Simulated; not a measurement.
# The complex V_N-V_Ga in GaN (F-43m) at charge −2

Wanted: the geometry of V_N-V_Ga at charge −2 in GaN (F-43m), and the states that it brings. We take a cell of 54 host atoms with 1 N and 1 Ga taken out.

Main program and level: unnamed code; plane-wave PAW DFT, r2SCAN; relaxation and single points of a defect supercell at fixed charge in a uniform background.

### 1. The starting structure

The cell holds 52 atoms: 26 Ga and 26 N. Cell: a = 9.542 Å, b = 9.542 Å, c = 9.542 Å, α = 60.0°, β = 60.0°, γ = 60.0°. It derives from GaN (space group F-43m). Nearest the centre at fractional (0.375, 0.375, 0.542): N24 at 2.45 Å, Ga43 at 2.45 Å, Ga31 at 2.45 Å, N12 at 2.45 Å, Ga27 at 2.45 Å, N28 at 2.45 Å, Ga45 at 3.33 Å, N22 at 3.33 Å. The cell carries charge −2.

As a file:

```xyz
52
Lattice="0.0000 6.7473 6.7473 6.7473 0.0000 6.7473 6.7473 6.7473 0.0000" Properties=species:S:1:pos:R:3 pbc="T T T"
Ga    0.0000    0.0000    0.0000
N     1.1245    1.1245    1.1245
Ga    2.2491    2.2491    0.0000
N     3.3736    3.3736    1.1245
Ga    4.4982    4.4982    0.0000
N     5.6227    5.6227    1.1245
Ga    2.2491    0.0000    2.2491
N     3.3736    1.1245    3.3736
Ga    4.4982    2.2491    2.2491
N     5.6227    3.3736    3.3736
Ga    6.7473    4.4982    2.2491
N     7.8718    5.6227    3.3736
Ga    4.4982    0.0000    4.4982
N     5.6227    1.1245    5.6227
Ga    6.7473    2.2491    4.4982
N     7.8718    3.3736    5.6227
Ga    8.9964    4.4982    4.4982
N    10.1209    5.6227    5.6227
Ga    0.0000    2.2491    2.2491
N     1.1245    3.3736    3.3736
Ga    2.2491    4.4982    2.2491
N     3.3736    5.6227    3.3736
Ga    4.4982    6.7473    2.2491
N     5.6227    7.8718    3.3736
Ga    2.2491    2.2491    4.4982
N     3.3736    3.3736    5.6227
Ga    4.4982    4.4982    4.4982
N     7.8718    7.8718    5.6227
Ga    4.4982    2.2491    6.7473
N     5.6227    3.3736    7.8718
Ga    6.7473    4.4982    6.7473
N     7.8718    5.6227    7.8718
Ga    8.9964    6.7473    6.7473
N    10.1209    7.8718    7.8718
Ga    0.0000    4.4982    4.4982
N     1.1245    5.6227    5.6227
Ga    2.2491    6.7473    4.4982
N     3.3736    7.8718    5.6227
Ga    4.4982    8.9964    4.4982
N     5.6227   10.1209    5.6227
Ga    2.2491    4.4982    6.7473
N     3.3736    5.6227    7.8718
Ga    4.4982    6.7473    6.7473
N     5.6227    7.8718    7.8718
Ga    6.7473    8.9964    6.7473
N     7.8718   10.1209    7.8718
Ga    4.4982    4.4982    8.9964
N     5.6227    5.6227   10.1209
Ga    6.7473    6.7473    8.9964
N     7.8718    7.8718   10.1209
Ga    8.9964    8.9964    8.9964
N    10.1209   10.1209   10.1209
```

Known beforehand: the electronic dielectric constant, 6.00, and the static one, 10.56, computed on the host (DFPT, PBEsol, on the r2SCAN cell), and a cell off the functional's own equilibrium shifts the ionic part.

The cell's shortest repeat is 9.5 Å.

### 2. Relaxation, r2SCAN

Each atom starts 0.05 Å or so off its site in a random direction: a symmetric start keeps its symmetry, and would miss off-centre moves and Jahn–Teller distortions. Forces are taken on a 2×2×2 shifted mesh. The cell holds 2 electrons more than the neutral one, with a uniform background that keeps it neutral on the whole.

qm2.relax/input.yaml

```yaml
crystal:
  lattice:
    - [0.0, 2.24909694, 2.24909694]
    - [2.24909694, 0.0, 2.24909694]
    - [2.24909694, 2.24909694, 0.0]
  atoms:
    - { symbol: Ga, position: [0.0, 0.0, 0.0] }
    - { symbol: "N", position: [0.25, 0.25, 0.25] }
  supercell: [3, 3, 3]
  defects: [{ vacancy: 27 }, { vacancy: 28 }]
total_charge: -2
basis:
  ecutwfc: 500
  xc_grid: 2
hamiltonian:
  xc: r2scan
  pseudopotentials: { kind: paw, paw: { folder: soft_1 } }
kpoints:
  mp_grid: { grid: [2, 2, 2], shift: [0.5, 0.5, 0.5] }
scf:
  occupations: { method: fixed }
  max_iter: 80
output:
  forces: true
  charged_corrections:
    epsilon: 6.0
    static_epsilon: 10.56
    defect_position: [0.375, 0.375, 0.541667]
relax:
  f_tol: 0.02
  max_steps: 80
  random_displacement: { amplitude: 0.05, seed: 7969 }
checkpoint:
  write: "../qm2.relax.run"
  compress: false
  write_wavefunctions: true
  write_every: 100000
```

The run is started by

```sh
dft run input.yaml --threads 8 --pin off --max-ram 15073MiB --backend cpu --events-out ev --progress --plain --runs-dir out
```

Numbers of over 12 decimals in the logs are rounded to 6 here.

What it wrote:

```text
[... repeated set-up lines and file paths are left out, and long positions are rounded to six places ...]
Engine: dft, aarch64-unknown-linux-gnu
Pseudopotentials: kind: paw
Pseudopotential: Ga, paw, valence charge 13, recommended cutoff 500 eV (meta_gga), soft_1/Ga.paw
Pseudopotential: N, paw, valence charge 5, recommended cutoff 500 eV (meta_gga), soft_1/N.paw
Functional definition: r2SCAN
  parameter k0 = 0.174
  parameter k1 = 0.065
  parameter a1 = 4.9479
  exchange = r2scan_x(k0 = k0, k1 = k1, a1 = a1)
  correlation = r2scan_c
Crystal: 52 atoms, lattice volume = 614.353 Å³
Basis set: ecut = 500 eV, 15593 PW (Γ), exchange–correlation on 144×144×144 points (8 copies of the dense FFT grid, shifted against one another)
Bands: 287, of which v1, the nominal top of the filled ones, is band 235 counted from 1 (234 counted from 0)
Symmetry: 1 space group operations
k-points: 4 of 8 (time reversal used)
Non-local potential: Ga, projectors of the file, l = 0: 2, l = 1: 2, l = 2: 3, l = 3: 1
Non-local potential: N, projectors of the file, l = 0: 2, l = 1: 2, l = 2: 1
PAW form: soft (Blöchl's): semilocal exchange-correlation on the pseudo side does not see the compensation charge
PAW frozen core: Ga, regenerated for the run's functional (the file was generated under x = pbe(κ = 0.804, μ = 0.219515), c = pbe(β = 0.066725))
PAW frozen core: N, regenerated for the run's functional (the file was generated under x = pbe(κ = 0.804, μ = 0.219515), c = pbe(β = 0.066725))
PAW one-centre angular grid: Ga, 590 points (default); XC on 160 Gauss nodes
PAW one-centre angular grid: N, 302 points (default); XC on 160 Gauss nodes
Initial density: superposition of atomic densities (chi_scale 0.1, normalization cell, long waves kept (reshape's long-wave potential 0.20 eV rms))
Initial wavefunctions: pseudopotential atomic-orbital guess
Functional: x = r2scan, c = r2scan; τ floored in thin density (d = 2e-4 eV/Å³)
SCF iter   1: F=—  HF=-108565.772035 eV  |F-HF|=—  |Δ(HF+E_count)|=         —  Δρ=1.01e-1  dr2=5.89e1  dr2_τ=7.40e0  ethr=3.10e-3  ⟨swp⟩=4.0  Hψ=3043  notcnv=0  defer=193
preconditioner: auto → Resta (q_TF=auto, 2.609 Å⁻¹)  ε∞=4.5  [insulator: Δε(μ)=1.995 eV  Ē_g=17.290 eV  n_scr=168 (ndim 8)  ℏωp=32.5 eV  f_vac=0.006  ε∞_Penn≈4.5]
SCF iter   2: F=—  HF=-108555.544768 eV  |F-HF|=—  |Δ(HF+E_count)|=    1.02e1  Δρ=4.69e-2  dr2=7.72e0  dr2_τ=9.83e-1  ethr=3.10e-3  ⟨swp⟩=2.8  Hψ=2224  notcnv=0  defer=197
SCF iter   3: F=—  HF=-108557.023155 eV  |F-HF|=—  |Δ(HF+E_count)|=    1.48e0  Δρ=1.75e-2  dr2=1.45e0  dr2_τ=9.96e-2  ethr=1.64e-3  ⟨swp⟩=2.8  Hψ=1697  notcnv=0  defer=199
SCF iter   4: F=—  HF=-108557.076974 eV  |F-HF|=—  |Δ(HF+E_count)|=   5.38e-2  Δρ=4.37e-3  dr2=1.30e-1  dr2_τ=1.49e-2  ethr=3.08e-4  ⟨swp⟩=2.8  Hψ=1757  notcnv=0  defer=200
SCF iter   5: F=—  HF=-108557.045267 eV  |F-HF|=—  |Δ(HF+E_count)|=   3.17e-2  Δρ=2.17e-3  dr2=1.83e-2  dr2_τ=9.05e-4  ethr=2.76e-5  ⟨swp⟩=2.0  Hψ=2136  notcnv=0  defer=200
SCF iter   6: F=—  HF=-108557.055286 eV  |F-HF|=—  |Δ(HF+E_count)|=   1.00e-2  Δρ=4.62e-4  dr2=1.55e-3  dr2_τ=6.29e-5  ethr=3.88e-6  ⟨swp⟩=2.0  Hψ=1820  notcnv=0  defer=200
SCF iter   7: F=—  HF=-108557.055276 eV  |F-HF|=—  |Δ(HF+E_count)|=   1.05e-5  Δρ=1.85e-4  dr2=1.93e-4  dr2_τ=1.84e-5  ethr=3.31e-7  ⟨swp⟩=2.0  Hψ=1899  notcnv=0  defer=200
SCF iter   8: F=—  HF=-108557.055196 eV  |F-HF|=—  |Δ(HF+E_count)|=   7.96e-5  Δρ=5.11e-5  dr2=1.31e-5  dr2_τ=3.35e-7  ethr=4.10e-8  ⟨swp⟩=2.0  Hψ=1901  notcnv=0  defer=200
SCF iter   9: F=-108557.055205 eV  HF=-108557.055211 eV  |F-HF|=6.16e-6  |Δ(HF+E_count)|=   1.46e-5  Δρ=3.22e-5  dr2=6.96e-6  dr2_τ=7.32e-7  ethr=2.13e-9  ⟨swp⟩=4.0  Hψ=3680  notcnv=0
SCF 1 converged in 9 iterations: F = -108557.055205 eV  dr2 = 6.96e-6
  greatest PAW one-centre occupation: 0.995 electrons in one spin orbital (limit 2), on the Ga atom at site 10 (counted from 0), in its partial waves of l = 2
relax step   1: F+E_penalty+E_count = -108557.05520474 eV  Δ(F+E_penalty+E_count) = +0.000e0 eV  max|allowed force component| = 2.907e0 eV/Å  Δτ_max = 0.0000 Å  (9 SCF iters, dr2 threshold 1.00e-5 eV, accepted)
[... the SCF cycles and remarks between the steps are left out from here to the last step ...]
relax step   2: F+E_penalty+E_count = -108559.10159368 eV  Δ(F+E_penalty+E_count) = -2.046e0 eV  max|allowed force component| = 1.349e0 eV/Å  Δτ_max = 0.1713 Å  (7 SCF iters, dr2 threshold 1.00e-4 eV, accepted)
relax step   3: F+E_penalty+E_count = -108559.62116054 eV  Δ(F+E_penalty+E_count) = -5.196e-1 eV  max|allowed force component| = 1.809e-1 eV/Å  Δτ_max = 0.1007 Å  (6 SCF iters, dr2 threshold 1.00e-4 eV, accepted)
relax step   4: F+E_penalty+E_count = -108559.62537014 eV  Δ(F+E_penalty+E_count) = -4.210e-3 eV  max|allowed force component| = 1.128e-1 eV/Å  Δτ_max = 0.0209 Å  (6 SCF iters, dr2 threshold 2.04e-6 eV, accepted)
relax step   5: F+E_penalty+E_count = -108559.62824386 eV  Δ(F+E_penalty+E_count) = -2.874e-3 eV  max|allowed force component| = 4.249e-3 eV/Å  Δτ_max = 0.0071 Å  (6 SCF iters, dr2 threshold 7.95e-7 eV, accepted)
iter 1 solved again at ethr=4.52e-11 eV; its pass at ethr=3.10e-3 eV (dr2=2.13e-7 eV) is discarded
SCF iter   1: F=—  HF=-108559.628244 eV  |F-HF|=—  |Δ(HF+E_count)|=         —  Δρ=5.84e-6  dr2=2.13e-7  dr2_τ=2.19e-8  ethr=4.52e-11  ⟨swp⟩=1.0  Hψ=2920  notcnv=0  defer=189
SCF iter   2: F=-108559.628244 eV  HF=-108559.628244 eV  |F-HF|=9.78e-9  |Δ(HF+E_count)|=   4.69e-8  Δρ=2.27e-6  dr2=3.76e-8  dr2_τ=4.17e-9  ethr=2.13e-11  ⟨swp⟩=2.0  Hψ=3996  notcnv=0
SCF 6 converged in 2 iterations: F = -108559.628244 eV  dr2 = 3.76e-8
relax step   6: F+E_penalty+E_count = -108559.62824402 eV  Δ(F+E_penalty+E_count) = -1.560e-7 eV  max|allowed force component| = 4.240e-3 eV/Å  Δτ_max = 0.0000 Å  (2 SCF iters, accepted)
NSCF: frozen V_eff on 4 k-points
the band table was solved once a step of the walk had ended and its energy, with any forces and stress, was formed, with the checks that follow a solve (4536 applications of the Hamiltonian). They found nothing against the state; [...]
iter 1 solved again at ethr=8.01e-12 eV; its pass at ethr=3.10e-3 eV (dr2=3.76e-8 eV) is discarded
SCF iter   1: F=—  HF=-108559.628244 eV  |F-HF|=—  |Δ(HF+E_count)|=         —  Δρ=2.27e-6  dr2=3.76e-8  dr2_τ=4.17e-9  ethr=8.01e-12  ⟨swp⟩=1.0  Hψ=3200  notcnv=0
SCF iter   2: F=-108559.628244 eV  HF=-108559.628244 eV  |F-HF|=5.41e-9  |Δ(HF+E_count)|=   1.00e-8  Δρ=1.52e-6  dr2=1.81e-8  dr2_τ=2.65e-10  ethr=8.00e-12  ⟨swp⟩=3.0  Hψ=3038  notcnv=0
SCF 7 converged in 2 iterations: F = -108559.628244 eV  dr2 = 1.81e-8
NSCF: frozen V_eff on 4 k-points
the band table was solved once a step of the walk had ended and its energy, with any forces and stress, was formed, with the checks that follow a solve (3513 applications of the Hamiltonian). They found nothing against the state; [...]
SCF converged after 2 iterations
Free energy (F): -108559.628244 eV
Harris-Foulkes:  -108559.628244 eV  (|F-HF|=5.41e-9)
Internal energy: -108559.628244 eV  (E = F + TS)
E sigma→0 (E₀):  -108559.628244 eV
Fermi energy:    9.861304 eV
--- Per-component energies (eV) ---
  E_band       = -653.109830
  E_kinetic    = 6268.845332
  E_local      = -38777.980864  (includes V_loc(G=0)·N_el)
  E_nonlocal   = -1381.549802
  E_hartree    = 24220.196871
  E_xc         = -3027.750292
  E_vxc        = -3663.837968  (∫ρ·V_xc dr)
  E_paw        = -55668.932175  (= ΣΔE_a)
  E_vpaw       = -11739.812704  (= ΣTr[D̂ρ^β])
  E_aug_tail   = 0.000540  (compensation charges beyond the density's cutoff)
  E_vtau       = 200.833943  (kinetic-family band-sum trace: ∫τ·v_τ [+ j·A + Jᵃ·Aᵃ] dr)
  E_ewald      = -40174.709470
  E_core_change = -17.748384  (= ΣΔE_core)
  E_smearing   = -0.000000  (= −TS)
  E_closure    = -0.000000  (closes the sum)
  E_deformation_potential = -34.834067  (in the stress; not in F)
  Σ components = -108559.628244   (vs F -108559.628244, Δ=0.00e0)
--- Forces (eV/Å), atoms counted from 1 ---
  atom   1  Ga     0.00063423    -0.00119887     0.00016294
  atom   2  N     -0.00022005     0.00204952    -0.00031387
  [... 7 atoms left out ...]
  atom  10  N     -0.00113117     0.00139510     0.00264356
  atom  11  Ga     0.00063586     0.00028313    -0.00116415
  atom  12  N     -0.00151268    -0.00174837     0.00125030
  [... 9 atoms left out ...]
  atom  22  N     -0.00024239     0.00102678     0.00028638
  atom  23  Ga    -0.00006687    -0.00003722    -0.00178939
  atom  24  N     -0.00119771    -0.00329503     0.00214921
  [... 2 atoms left out ...]
  atom  27  Ga    -0.00148481    -0.00282194     0.00043303
  atom  28  N     -0.00008184    -0.00354921     0.00116245
  [... 2 atoms left out ...]
  atom  31  Ga    -0.00203911    -0.00196586     0.00162442
  [... 11 atoms left out ...]
  atom  43  Ga     0.00360521    -0.00281269    -0.00016585
  [... 9 atoms left out ...]
  max |Σ_I F_I| component: 2.62e-3 eV/Å
--- Charged-cell corrections in eV (Makov–Payne, q = -2.000 e, ε = 10.560) ---
  F (periodic)     = -108559.628244  (uncorrected; the corrections below are reported, never added to it)
  E_corr1          = +0.926584  (monopole, q²α_M/2εL)
  F Makov-Payne    = -108558.701660  (F + E_corr1; no measured alignment; for a localised charge, not one spread in a band: unchecked)
  no potential alignment in this run, which stands beside a crystal: run the host's input off dft write-host-input, and read the two finished runs by dft place-levels (neither reads a slab, a wire or a sheet, whose cell leaves a vacuum)
--- Band table (eV) ---
  k-point 0: bands = ["-7.8123", "-7.3724", "-7.2408", "-7.2039", [... 279 left out ...] "18.1460", "18.3087", "18.4230", "18.8259"]
  k-point 1: bands = ["-7.6565", "-7.4739", "-7.3550", "-7.2550", [... 279 left out ...] "18.0092", "18.0554", "18.3406", "18.4287"]
  [... further k-points left out ...]
--- Relaxed structure (6 steps of the walk, 6 accepted, 0 SCFs on fresh bases) ---
  F+E_penalty+E_count = -108559.62824402 eV   max|allowed force component| = 4.240e-3 eV/Å
  atoms:
    - { symbol: Ga, position: [0.001345, 0.001025, -0.000740] }
    - { symbol: N, position: [0.082976, 0.082666, 0.085594] }
    [... 7 atoms left out ...]
    - { symbol: N, position: [0.086965, 0.416153, 0.416845] }
    - { symbol: Ga, position: [0.003917, 0.334677, 0.670286] }
    - { symbol: N, position: [0.071098, 0.420593, 0.755097] }
    [... 9 atoms left out ...]
    - { symbol: N, position: [0.416453, 0.086714, 0.416835] }
    - { symbol: Ga, position: [0.334996, 0.003632, 0.670285] }
    - { symbol: N, position: [0.420949, 0.070725, 0.755137] }
    [... 2 atoms left out ...]
    - { symbol: Ga, position: [0.339481, 0.339207, 0.334819] }
    - { symbol: N, position: [0.420937, 0.420589, 0.755009] }
    [... 2 atoms left out ...]
    - { symbol: Ga, position: [0.339564, 0.653774, 0.334941] }
    [... 11 atoms left out ...]
    - { symbol: Ga, position: [0.654268, 0.339199, 0.334840] }
    [... 9 atoms left out ...]
```

The job ended after 2.3 min (8 threads of Arm Neoverse V2, shared host; peak memory 5.2 GiB).

The steps of the relaxation:

| step | energy less that of the first step (eV) | largest force component (eV/Å) |
| --- | --- | --- |
| 1 | 0.0000 | 2.9071 |
| 2 | -2.0464 | 1.3485 |
| 3 | -2.5660 | 0.1809 |
| 4 | -2.5702 | 0.1128 |
| 5 | -2.5730 | 0.0042 |
| 6 | -2.5730 | 0.0042 |

The atoms that moved most (Å, from the sites as typed, ahead of the random displacement, the mean shift of all atoms taken out):

| atom | dx | dy | dz | length |
| --- | --- | --- | --- | --- |
| Ga31 | -0.079 | 0.048 | -0.047 | 0.104 |
| Ga27 | 0.046 | 0.046 | 0.079 | 0.103 |
| Ga43 | 0.047 | -0.079 | -0.046 | 0.102 |
| N24 | -0.054 | 0.058 | -0.058 | 0.098 |
| N12 | 0.058 | -0.053 | -0.058 | 0.098 |
| N28 | 0.057 | 0.057 | 0.054 | 0.097 |
| Ga23 | 0.046 | 0.030 | 0.034 | 0.065 |
| Ga17 | -0.034 | 0.046 | -0.030 | 0.064 |

The largest force component ends at 0.0042 eV/Å, within the tolerance of 0.02 eV/Å. The energy fell by 2.57 eV, counted from the randomly displaced start.

The atoms nearest to the centre after the run:

| atom | distance (Å) |
| --- | --- |
| Ga27 | 2.363 |
| Ga31 | 2.367 |
| Ga43 | 2.370 |
| N12 | 2.543 |
| N24 | 2.545 |
| N28 | 2.548 |
| Ga11 | 3.277 |
| Ga23 | 3.278 |
| Ga17 | 3.280 |
| Ga39 | 3.283 |
| Ga33 | 3.285 |
| Ga45 | 3.286 |
| N10 | 3.294 |
| N22 | 3.295 |
| N16 | 3.297 |
| N38 | 3.300 |

[end of part 1 of 2]

[Logs are printed without paths, hosts, clocks, repeated set-up lines and the standing remarks that a program may print on its own settings, such as how far it seeks lower states.]

[Hosts, paths, dates, database ids (printed as entryN), source tags and the programs' standing remarks are cut or masked in the printed files.]

[A defect's name tells the site on which it was built; relaxed atoms can leave that site.]

[For some hosts the program warned that the k-mesh of the response run may be too coarse for force constants and the static dielectric constant; such warnings are not shown here.]
